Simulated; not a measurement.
# Quasiparticle gap of RbCaH3 (Pm-3m), part 2 of 2

How far does one-shot GW move the HSE06 gap of RbCaH3 (Pm-3m)?

HSE06, then G0W0 on it, plane waves, PAW. Known limits of the many-body steps: finite bands, screening cutoff and k mesh; no spin-orbit coupling in G0W0.

So far. Step 2 (HSE06 levels on the mesh and at listed points): Over mesh and listed points the gap is 4.466 eV, direct, at k = (0.500, 0.500, 0.000). The program's warnings for this run: stress exchange threshold loose; stress scf threshold loose.

In doubt: masses and optical values from hybrid runs of this build are listed as unsure (step 3), which bears on the screening that GW takes from such a start.

### Step 3. One-shot GW

G0W0 replaces the xc potential by a self-energy built once from the orbitals of the start. Levels are corrected in the window of bands that the input names, at points of the mesh.

This step: G0W0 on HSE06, plane waves, PAW.

input.yaml reads:

```yaml
crystal:
  lattice:
    - [4.547, 0.0, 0.0]
    - [0.0, 4.547, 0.0]
    - [0.0, 0.0, 4.547]
  atoms:
    - { symbol: Rb, position: [0.0, 0.0, 0.0] }
    - { symbol: Ca, position: [0.5, 0.5, 0.5] }
    - { symbol: H, position: [0.0, 0.5, 0.5] }
    - { symbol: H, position: [0.5, 0.0, 0.5] }
    - { symbol: H, position: [0.5, 0.5, 0.0] }
kpoints:
  mp_grid: { grid: [4, 4, 4] }
hamiltonian:
  xc: hse06
scf:
  occupations: { method: fixed }
gw:
  n_empty_bands: 603
  ecut_chi: 200.0
  qp_bands: [v2, c2]
  qp_kpoints: band_edges
  screening: { model: contour_deformation }
```

Launch:

```
> dft run input.yaml --threads 3 --pin off --max-ram 64512MiB --backend cuda --events-out ev --progress --plain --runs-dir out --devices 1 --max-vram 24GiB  # rebuilt from the run's record
```

Numbers of over 12 decimals in the logs are rounded to 6 here.

The log of the run:

```text
GPUs: using 1 of 1 available (devices: 1).
[...]
GPU FFT provider: cuFFT
GPU libraries: cuBLAS 13.8.2, cuFFT 12.4.0, cuSOLVER 12.3.4
Crystal: 5 atoms, lattice volume = 94.010 Å³
Basis set: ecut = 420 eV, 1839 PW (Γ)
Bands: 16, of which v1, the nominal top of the filled ones, is band 11 counted from 1 (10 counted from 0)
Symmetry: 48 space group operations
[...]
k-points: 10 of 64
[...]
GPU buffer pool allocated for 32768 grid points (all kernels)
[...]
SCF iter   1: F=—  HF=-5133.749598 eV  |F-HF|=—  |Δ(HF+E_count)|=         —  Δρ=1.11e-3  dr2=1.38e-3  ethr=1.77e-3  ⟨swp⟩=12.3  Hψ=928  notcnv=0
[...]
SCF iter   2: F=-5133.750107 eV  HF=-5133.750026 eV  |F-HF|=8.10e-5  |Δ(HF+E_count)|=   4.28e-4  Δρ=4.98e-4  dr2=1.36e-4  ethr=6.16e-7  ⟨swp⟩=2.7  Hψ=989  notcnv=0  defer=1
SCF 1 stopped early in 2 iterations: F = -5133.750107 eV  dr2 = 1.36e-4
[...]
GPU FFT provider: cuFFT
GPU libraries: cuBLAS 13.8.2, cuFFT 12.4.0, cuSOLVER 12.3.4
[...]
GPU buffer pool allocated for 32768 grid points (all kernels)
[...]
Frozen-core exchange: fock
SCF iter   1: F=—  HF=-5137.278869 eV  |F-HF|=—  |Δ(HF+E_count)|=         —  Δρ=2.19e-3  dr2=5.01e-3  ethr=6.16e-6  ⟨swp⟩=8.8  Hψ=863  notcnv=0
[...]
SCF iter   6: F=-5137.282537 eV  HF=-5137.282537 eV  |F-HF|=9.34e-9  |Δ(HF+E_count)|=   2.23e-6  Δρ=1.01e-5  dr2=2.04e-7  ethr=2.87e-8  ⟨swp⟩=3.5  Hψ=444  notcnv=0
SCF 2 stopped early in 6 iterations: F = -5137.282537 eV  dr2 = 2.04e-7
[...]
hybrid outer 1: dexx = +6.205e-3 eV, tail = 8.91e-6 eV
GPU FFT provider: cuFFT
GPU libraries: cuBLAS 13.8.2, cuFFT 12.4.0, cuSOLVER 12.3.4
GPU buffer pool allocated for 32768 grid points (all kernels)
[...]
Frozen-core exchange: fock
SCF iter   1: F=—  HF=-5137.282590 eV  |F-HF|=—  |Δ(HF+E_count)|=         —  Δρ=2.96e-5  dr2=6.31e-7  ethr=2.02e-7  ⟨swp⟩=5.1  Hψ=490  notcnv=0
[...]
SCF iter   2: F=-5137.282590 eV  HF=-5137.282590 eV  |F-HF|=1.22e-8  |Δ(HF+E_count)|=   2.43e-7  Δρ=1.12e-5  dr2=4.09e-8  ethr=1.13e-10  ⟨swp⟩=3.2  Hψ=928  notcnv=0
SCF 3 converged in 2 iterations: F = -5137.282590 eV  dr2 = 4.09e-8
[...]
NSCF: frozen V_eff on 10 k-points
Exchange-term sweep: 0 of 10 (spin, k) points
Exchange-term sweep: 1 of 10 (spin, k) points
Exchange-term sweep: 2 of 10 (spin, k) points
Exchange-term sweep: 3 of 10 (spin, k) points
Exchange-term sweep: 4 of 10 (spin, k) points
Exchange-term sweep: 5 of 10 (spin, k) points
Exchange-term sweep: 6 of 10 (spin, k) points
Exchange-term sweep: 7 of 10 (spin, k) points
Exchange-term sweep: 8 of 10 (spin, k) points
Exchange-term sweep: 9 of 10 (spin, k) points
Exchange-term sweep: 10 of 10 (spin, k) points
G₀W₀ screening: q 1/10
[... further progress lines ...]
[...]
Free energy (F): -5137.282590 eV
Frozen-core exchange: fock
[...]
Internal energy: -5137.282590 eV  (E = F + TS)
E sigma→0 (E₀):  -5137.282590 eV
Fermi energy:    1.195825 eV
[...]
--- Band table (eV; the first three rows and the last of 10) ---
  k-point 0: bands = [... 7 lower, -8.7010, -1.7018, 0.9055, 0.9055, 9.1174, 9.1174, 9.1174]
  k-point 1: bands = [... 7 lower, -8.6948, -1.1859, 0.8890, 1.0203, 8.7009, 8.7855, 8.7855]
  k-point 2: bands = [... 7 lower, -8.6885, -0.3763, 0.5353, 1.1439, 8.3658, 8.5345, 8.5345]
  k-point 9: bands = [... 7 lower, -8.8194, 1.0090, 1.0090, 1.0090, 7.0660, 7.0660, 7.0660]
  guard bands above this table: 2 of the run's 16 bands. The solve was not asked for them (output.publish_guard_bands: true or output.eigenvalues: true publishes all)
--- G₀W₀: contour deformation, 6 samples at zero and on the imaginary axis and 2 off it, 64 q-points, 603 empty bands' worth ---
  eigenvalues of the whole cell's RPA ε∞ on this k-mesh (on a slab, of 1 + 4πα/V) = 2.4951, 2.4951, 2.4951; static W/v taken at q = 0 is 0.400783
  bands read: the sum over 614 bands ends inside a degenerate multiplet in 3 slots, whose members it reads at an even weight; the widest, k=9: bands 613 to 615 (counted from 1) at 2/3 each
  gw.qp_kpoints: band_edges: 10 of 10 stored k-points solved, in 1 pass; an edge of the gap read off the rows below is read off those points alone
    ik  band        ε_KS         Σx   Σc(E_QP)       V_xc       Z   E_QP_lin       E_QP  E_QP is
     0    10      0.9055   -14.4697     1.7279   -11.5198  0.7931    -0.3380    -0.3165  root
     0    11      0.9055   -14.4697     1.7279   -11.5198  0.7931    -0.3380    -0.3165  root
     0    12      9.1174    -6.0528    -4.5958   -11.8952  0.8062    10.3896    10.3639  root
     0    13      9.1174    -6.0528    -4.5958   -11.8952  0.8062    10.3896    10.3639  root
     1    10      0.8890   -14.5570     1.7482   -11.5552  0.7950    -0.3869    -0.3644  root
     1    11      1.0203   -14.5688     1.7040   -11.6456  0.7937    -0.2199    -0.1989  root
     1    12      8.7009    -4.8009    -3.5903    -9.0546  0.8312     9.3699     9.3644  root
     1    13      8.7855    -5.7656    -4.4357   -11.3786  0.8105     9.9845     9.9627  root
     2    10      0.5353   -14.1413     1.8025   -11.0452  0.7963    -0.7834    -0.7582  root
     2    11      1.1439   -14.6968     1.6836   -11.7962  0.7941    -0.0935    -0.0731  root
     2    12      8.3658    -3.2366    -3.3461    -7.1220  0.8435     8.9087     8.9052  root
     2    13      8.5345    -5.6406    -4.3483   -11.1313  0.8129     9.6968     9.6767  root
     3    10      0.9836   -14.5259     1.7186   -11.5685  0.7946    -0.2768    -0.2551  root
     3    11      1.0468   -14.7408     1.7287   -11.7478  0.7965    -0.2396    -0.2174  root
     3    12      7.2147    -4.4936    -3.5538    -8.7718  0.8366     7.9449     7.9391  root
     3    13      8.3744    -5.2066    -4.1735   -10.4428  0.8203     9.4530     9.4371  root
     4    10      0.8413   -14.4795     1.7531   -11.4279  0.7985    -0.4810    -0.4572  root
     4    11      1.1242   -14.7264     1.7089   -11.7665  0.7958    -0.1484    -0.1268  root
     4    12      6.5921    -4.3417    -3.4165    -8.4392  0.8409     7.2778     7.2731  root
     4    13      8.1347    -5.1480    -4.1036   -10.2898  0.8221     9.1877     9.1729  root
     5    10      1.1958   -14.9891     1.7366   -11.9395  0.7996    -0.1402    -0.1171  root
     5    11      1.1958   -14.9891     1.7366   -11.9395  0.7996    -0.1402    -0.1171  root
     5    12      5.6617    -3.9476    -3.2618    -7.8443  0.8484     6.3003     6.2966  root
     5    13      7.8104    -4.8487    -3.9485    -9.7730  0.8279     8.7983     8.7862  root
     6    10      1.0555   -14.6759     1.7298   -11.6808  0.7961    -0.2319    -0.2096  root
     6    11      1.0555   -14.6759     1.7298   -11.6808  0.7961    -0.2319    -0.2096  root
     6    12      6.8659    -4.2179    -3.4628    -8.3653  0.8415     7.5554     7.5506  root
     6    13      7.7019    -4.7206    -3.7999    -9.3961  0.8302     8.5870     8.5775  root
     7    10      0.9736   -14.6398     1.7546   -11.5784  0.7986    -0.3568    -0.3331  root
     7    11      1.0631   -14.6034     1.7308   -11.6065  0.7958    -0.2253    -0.2029  root
     7    12      6.6620    -4.3733    -3.4999    -8.6008  0.8398     7.3951     7.3895  root
     7    13      7.2810    -4.6262    -3.6499    -9.0867  0.8343     8.0993     8.0916  root
     8    10      1.1026   -14.7701     1.7565   -11.6990  0.7986    -0.2355    -0.2119  root
     8    11      1.1026   -14.7701     1.7565   -11.6990  0.7986    -0.2355    -0.2119  root
     8    12      6.2846    -4.3329    -3.4111    -8.4476  0.8429     6.9931     6.9881  root
     8    13      7.3690    -4.8460    -3.7531    -9.4749  0.8317     8.2539     8.2447  root
     9    10      1.0090   -14.5554     1.7771   -11.4626  0.7975    -0.3309    -0.3066  root
     9    11      1.0090   -14.5554     1.7771   -11.4626  0.7975    -0.3309    -0.3066  root
     9    12      7.0660    -4.9492    -3.6484    -9.4298  0.8336     7.9061     7.8982  root
     9    13      7.0660    -4.9492    -3.6484    -9.4298  0.8336     7.9061     7.8982  root
```

It took 32 s on 1 × NVIDIA H100 80GB HBM3 (shared by 3 runs) with 3 threads of AMD EPYC 7R13 (Zen 3), shared host; peak memory 2 GiB; 39 s of CPU time.

This step gave:

| Property | Result |
| --- | --- |
| bands summed | 614 |
| RPA ε∞ on this mesh (eigenvalues) | 2.495, 2.495, 2.495 |
| plane waves in the screening matrix | 619 |
| q-points in the mesh | 64 |
| G0W0 gap over the corrected points | 6.370 eV |
| k of the valence top | 0, 0, -0.5 |
| k of the conduction bottom | 0, -0.5, -0.5 |
| starting gap on the mesh | 4.466 eV |
| Z at the valence top | 0.7941 |
| Z at the conduction bottom | 0.8484 |
| least direct G0W0 gap over the corrected points | 6.414 eV |

Over all 10 irreducible mesh points the G0W0 gap is 6.370 eV, from k = (0.000, 0.000, -0.500) to k = (0.000, -0.500, -0.500). The HSE06 gap of this run on the mesh is 4.466 eV. Other states bound it: the two that bound the G0W0 gap lie 4.518 eV apart in HSE06, so state for state the correction is 6.370 − 4.518 = +1.852 eV, while gap against gap it is 6.370 − 4.466 = +1.904 eV.

Labels follow the order of the start: v1 is the top filled band, c1 the lowest empty one; levels that stay degenerate share a row, the window can cut a multiplet, doubted levels are not marked in this list, bands outside the window were not corrected, and the list may be a part of the corrected levels. The levels before and after the correction (eV, zero at the valence-band top of each column):

```csv
,conduction bottom,valence top
HSE06,4.47,0.00
G0W0,6.37,0.00
```

```csv
,level,occupation,energy (eV)
HSE06,(0 0 -0.5) v2,2,-0.661
HSE06,(0 0 -0.5) v1,2,-0.052
HSE06,(0 0 -0.5) c1,0,7.170
HSE06,(0 0 -0.5) c2,0,7.339
HSE06,(0 -0.5 -0.5) v2-v1,2,0.000
HSE06,(0 -0.5 -0.5) c1,0,4.466
HSE06,(0 -0.5 -0.5) c2,0,6.615
G0W0,(0 0 -0.5) v2,2,-0.685
G0W0,(0 0 -0.5) v1,2,0.000
G0W0,(0 0 -0.5) c1,0,8.978
G0W0,(0 0 -0.5) c2,0,9.750
G0W0,(0 -0.5 -0.5) v2-v1,2,-0.044
G0W0,(0 -0.5 -0.5) c1,0,6.370
G0W0,(0 -0.5 -0.5) c2,0,8.859
```

The parts of the quasiparticle energy for the two states that bound the G0W0 gap, in eV on the run's own scale (QP = start + Σx + Σc − Vxc, with Σc at the quasiparticle energy):

```csv
edge,k,band,start,Σx,Σc,Vxc,Z,QP
valence top,"(0.000, 0.000, -0.500)",11,1.144,−14.697,1.684,−11.796,0.794,−0.073
conduction bottom,"(0.000, -0.500, -0.500)",12,5.662,−3.948,−3.262,−7.844,0.848,6.297
```

For a hybrid start, Vxc holds its share of exact exchange.

### Step 4. Side by side

Each gap is the least one over the points named; times are wall times on shared hosts, not benchmarks. A G0W0 time includes the run's own self-consistent start. Runs with listed points see these and the mesh alone, so an edge that moves elsewhere is missed. Symmetry makes (0.500, 0.500, 0.000) and (0.000, -0.500, -0.500) one point.

```csv
level,mesh,"files, cutoff","bands summed, screening",points,gap (eV),valence top,conduction bottom,least direct gap (eV),time
HSE06,4×4×4,"soft_2 PAW, 420 eV",-,mesh and listed points,4.466,"(0.500, 0.500, 0.000)","(0.500, 0.500, 0.000)",4.466,15 s
G0W0@HSE06,4×4×4,"soft_2 PAW, 420 eV","614, 200 eV",all 10 irreducible mesh points,6.370,"(0.000, 0.000, -0.500)","(0.000, -0.500, -0.500)",6.414,32 s
```

### Step 5. Summary of results

- HSE06 gap over mesh and listed points: 4.466 eV, direct, at k = (0.500, 0.500, 0.000)
- G0W0@HSE06 gap over all 10 irreducible mesh points: 6.370 eV, from k = (0.000, 0.000, -0.500) to k = (0.000, -0.500, -0.500)
- GW settings: 4×4×4 mesh, 603 empty bands, screening to 200 eV
- known limits: finite bands, screening cutoff and k mesh; no spin-orbit coupling in G0W0

In words: Over all 10 irreducible mesh points the G0W0 gap is 6.370 eV, from k = (0.000, 0.000, -0.500) to k = (0.000, -0.500, -0.500). The HSE06 gap of this run on the mesh is 4.466 eV. Other states bound it: the two that bound the G0W0 gap lie 4.518 eV apart in HSE06, so state for state the correction is 6.370 − 4.518 = +1.852 eV, while gap against gap it is 6.370 − 4.466 = +1.904 eV. The valence state moves by −0.073 − 1.144 = −1.217 eV and the conduction state by 6.297 − 5.662 = +0.635 eV, on the run's own scale; how far single levels stand from their limit in bands is not shown. Both edges that HSE06 shows over mesh and listed points lie at k points where levels were corrected. G0W0 has the valence top at another k point than that. Levels at other points were not corrected, so a lower G0W0 gap elsewhere in the zone is not ruled out. No second run with other bands and screening cutoff is shown, so the distance to the basis limit is not known. On another start, G0W0@PBE runs of this series (4×4×4 mesh, soft_2 PAW; not shown as steps) give 5.658 eV with 224 bands and 100 eV and 5.738 eV with 614 bands and 200 eV. G0W0 on other starts in this series, not shown as steps and not all at these settings: 5.738 eV on PBE (4×4×4, soft_2 PAW, 614 bands, 200 eV) and 5.539 eV on LDA (4×4×4, soft_2 PAW, 614 bands, 200 eV). Two runs of this series at another level, not shown as steps, test spin-orbit coupling. PBE+SOC against PBE: 3.274 − 3.281 = −0.007 eV, with the same mesh, set of files (read in its fully relativistic form for the spin-orbit run) and cutoff, and both edges at the same k points. The spin-orbit run sees mesh and listed points alone, so its gap is an upper bound: the coupling can move an edge off these points, and the change over the zone, its sign included where it is small, is not known. What spin-orbit coupling does to the G0W0 levels was not computed, so no sum with the G0W0 gap is formed. The G0W0 runs are scalar-relativistic. This is the ideal cubic cell; tilts or off-centring, which many perovskites show locally, are not in it. No pair of G0W0 runs that differ in the mesh alone is shown (4×4×4 is a supercell whose nearest images lie 18 Å apart), so the error from the mesh is not known here. G0W0 is shown with one set of atomic data (soft_2 PAW), so the error from the files is not known here.

[Paths, hosts, dates, memory and timing lines, banners, echoed tables and standing remarks are left out of the program output.]

[Logs are printed without paths, hosts, clocks, repeated set-up lines and the standing remarks that a program may print on its own settings, such as how far it seeks lower states.]

[Runs of the session that timed out or met a known fault of the program may be left out.]

[Cells called generated may have been cut or substituted from an entry of the Crystallography Open Database or the Materials Project.]

[Hosts, paths, dates, database ids (printed as entryN), source tags and the programs' standing remarks are cut or masked in the printed files.]

[Where an RPA ε∞ is given, it is that of the G0W0 mesh and is not shown converged in it. Names of k-points follow the symmetry that the program found, which can be lower than the space group named. Band edges on a path are those of the sampled points; other points can move an edge, and change direct to indirect where valleys lie close.]

[Hybrid gaps are those of their k-mesh and are not shown converged in it.]
